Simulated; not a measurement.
# CoO in P3m1, not its usual structure: exchange against strain, a fit and a prediction

One exchange coupling of CoO in P3m1, not its usual structure was computed for several values of isotropic strain. Fit a simple law to all rows but one, and predict the row left out.

Calculated with an electronic-structure code; PBEsol with U = 3.5 eV on Co d; plane-wave spin-polarised DFT, collinear, PAW, exchange couplings from one run's states; PAW set soft_1.

In doubt: couplings from runs with rigid moments are approximate, which bears on exchange couplings and what follows from them; warnings of the run leave room for a lower electronic state (in some of the runs), so energies may not be the lowest and differences between runs may mislead.

### Step 1. The structure

The structure is hexagonal, space group P6_3mc (No. 186). Conventional cell: a = 3.198 Å, b = 3.198 Å, c = 5.229 Å, α = 90.00°, β = 90.00°, γ = 120.00°. Nearest to Co lie 4 O at 1.92 to 1.97 Å. Nearest to O lie 4 Co at 1.92 to 1.97 Å. Farther neighbours and most contacts between anions are not listed.

### Step 2. The reference run

input.yaml

```yaml
crystal:
  lattice:
    - [3.1976457435, 0.0, 0.0]
    - [-3.1976457436, 5.5384848924, 0.0]
    - [0.0, 0.0, 5.22870971]
  atoms:
    - { symbol: Co, position: [0.0, 0.0, 0.00347414], spin: 2.3 }
    - { symbol: Co, position: [0.0, 0.5, 0.00347414], spin: -2.3 }
    - { symbol: Co, position: [0.33333333, 0.333333335, 0.50336241], spin: 2.3 }
    - { symbol: Co, position: [0.33333333, 0.833333335, 0.50336241], spin: -2.3 }
    - { symbol: O, position: [0.0, 0.0, 0.37160885] }
    - { symbol: O, position: [0.0, 0.5, 0.37160885] }
    - { symbol: O, position: [0.33333333, 0.333333335, 0.8715556] }
    - { symbol: O, position: [0.33333333, 0.833333335, 0.8715556] }
magnetization:
  spin_polarized: true
kpoints:
  mp_grid: { grid: [10, 5, 6] }
  band_path:
    path:
      - [0.0, 0.0, 0.0]
      - [0.5, -0.5, 0.0]
      - [0.5, -1.0, 0.0]
      - [0.0, -0.5, 0.0]
      - [0.0, 0.0, 0.0]
      - [0.0, -0.5, 0.5]
      - [0.5, -1.0, 0.5]
    npoints: 11
hamiltonian:
  xc: pbesol
  hubbard:
    sites: [{ species: Co, l: d, u_eff: 3.5, starting_ns: occupation_matrices }]
    projectors: ortho-atomic
  pseudopotentials: { kind: paw, paw: { folder: soft_1 }, xc_functional: pbe }
scf:
  occupations: { method: fermi_dirac, width: 0.05 }
  lower_state_search: "off"
output:
  write_bands: true
  eigenstates:
    nscf_kmesh: { grid: [10, 5, 6] }
    top_band: c92
    exchange_couplings: { magnetic: [{ species: Co }], moments: rigid }
checkpoint:
  read: ground.run
```

Run with:

```sh
> dft run input.yaml --threads 4 --pin off --max-ram 8192MiB --backend cpu --events-out ev --progress --plain --runs-dir out
```

Numbers of over 12 decimals in the logs are rounded to 6 here.

The log of the run:

```text
[...]
k-point 1 ↑: bands = [... 42 lower, 9.1983, 9.2858, 9.4398, 9.9289, 11.4622, 12.6409, 12.9237, 13.5346, ... 11 higher]
  k-point 2 ↑: bands = [... 42 lower, 9.2342, 9.4357, 9.4418, 9.8424, 12.2277, 12.7820, 13.0052, 13.4076, ... 11 higher]
  k-point 95 ↓: bands = [... 42 lower, 9.0750, 9.1013, 9.7753, 10.0534, 12.2368, 12.4530, 12.5346, 12.6887, ... 11 higher]
Occupation matrices written to <dir>
[key lines of the parts left out:]
SCF converged after 14 iterations
Magnetization: -0.0000 μB (46.0000 up, 46.0000 down)
Free energy (F): -22606.038922 eV
Fermi energy:    10.698953 eV
```

Run time: 2.3 min. Hardware: 4 threads of Intel Xeon Platinum 8259CL at 2.50GHz (Skylake/Cascade Lake), shared host; peak memory 2 GiB; 9 min of CPU time.

The state is antiferromagnetic, the couplings are taken by the formula for rigid moments, and E = −Σ J_ij e_i·e_j over ordered pairs of unit vectors. The series follows the Co–Co pairs at 3.20 Å that are the strongest in this run (other pairs at that distance have -6.89 to -4.58 meV and are not followed). The other runs scale the cell and the atoms with it by 1 + ε, without relaxing, and converge the same order anew.

### Step 3. The series

| strain ε (%) | J (meV) | mean-field temperature (K) | largest moment (μB) | cheapest rotation on the mesh | gap |
| --- | --- | --- | --- | --- | --- |
| -4 | -12.96 | 303 | 2.22 | negative | open |
| -2 | -10.14 | 246 | 2.28 | negative | open |
| 0 | -7.93 | 199 | 2.34 | negative | open |
| +2 | ? | ? | ? | ? | ? |
| +4 | -4.886 | 130 | 2.43 | negative | open |

The cheapest rotation is the lowest energy of a small turn of the moments; a negative one marks a state that is not the lowest by its couplings. Wanted: J at strain ε = +2 %.

### Step 4. The fit

J is a net of several terms, and no law is assured; as a first guess try a power of the distance, |J| ∝ d^(−n), a straight line of ln|J| against ln(1 + ε): ln|J| = a + b ln(1 + ε), with n = −b.

| x = ln(1 + ε) | y = ln\|J\| | x − x̄ | y − ȳ | fit |
| --- | --- | --- | --- | --- |
| -0.04082 | 2.562 | -0.0354 | 0.428 | 2.565 |
| -0.02020 | 2.316 | -0.0148 | 0.183 | 2.314 |
| 0 | 2.071 | 0.00545 | -0.0632 | 2.067 |
| 0.03922 | 1.586 | 0.0447 | -0.547 | 1.589 |

With x̄ = -0.005451 and ȳ = 2.134, least squares gives b = Σ(x − x̄)(y − ȳ)/Σ(x − x̄)² = -12.20 and a = ȳ − b x̄ = 2.067. At x = 0.01980 the line gives y = 1.826, so J = -6.21 meV.

### Step 5. Results

| Property | Result |
| --- | --- |
| J predicted by the fit | -6.21 meV |
| J of the withheld run | -6.20 meV |
| mean-field temperature of the withheld run | 161 K |
| largest moment of the withheld run | 2.39 μB |
| its cheapest rotation and gap | negative, open |

**Reading.** The fit predicts -6.21 meV, and the withheld run gave -6.20 meV: a miss of under 1 %. The line holds the rows used within 1 % of J. In 5 of the 5 runs the program gave no Tyablikov temperature (state not lowest). In every row the state is not the lowest by its own couplings, so another order may lie lower. Where the cheapest rotation is negative the state is not the lowest by its own couplings, or nearly so, and the mean-field temperature can be that of another order; the fit is made on J alone. At constrained moments the reference run gives -7.13 meV for these pairs.

What this leaves open: Computed site moments are counted inside spheres whose size follows the cell. Couplings at rigid moments can miss size and sign. Atoms were strained with the cell and not relaxed. Temperatures are mean-field values for classical spins, which lie above the model's own transition. Against total energies, these couplings put the other orders at 25 meV («antiferro q=(0,1/2,0) +−−+», self-consistent 15), 35 meV («antiferro +−», self-consistent 33), 68 meV («antiferro q=(0,0,1/2) +−+−», self-consistent 62) and 101 meV («ferro ++», self-consistent 93) a magnetic atom above «antiferro q=(0,1/2,0) +−+−» (free energies at a smearing of 0.05 eV; pairs out to 8.1 Å, the last 1 Å of which moves the sums by up to 0.18 meV; q in fractions of the reciprocal vectors of the smallest cell). The cell is a computed entry of a database, at its computed volume; whether it is the phase that this substance takes at low temperature was not checked, so the results belong to this structure alone. The program's own search for lower states was off in the run that this rests on.

[Logs and program files are shortened in this print: banners, set-up blocks, solver, clock and traceback lines can be left out without a mark of their own.]

[Logs are printed without paths, hosts, clocks, repeated set-up lines and the standing remarks that a program may print on its own settings, such as how far it seeks lower states.]

[Hosts, paths, dates, database ids (printed as entryN), source tags and the programs' standing remarks are cut or masked in the printed files.]

[Where a cell is said to come from a database of computed structures, the database is the Materials Project.]
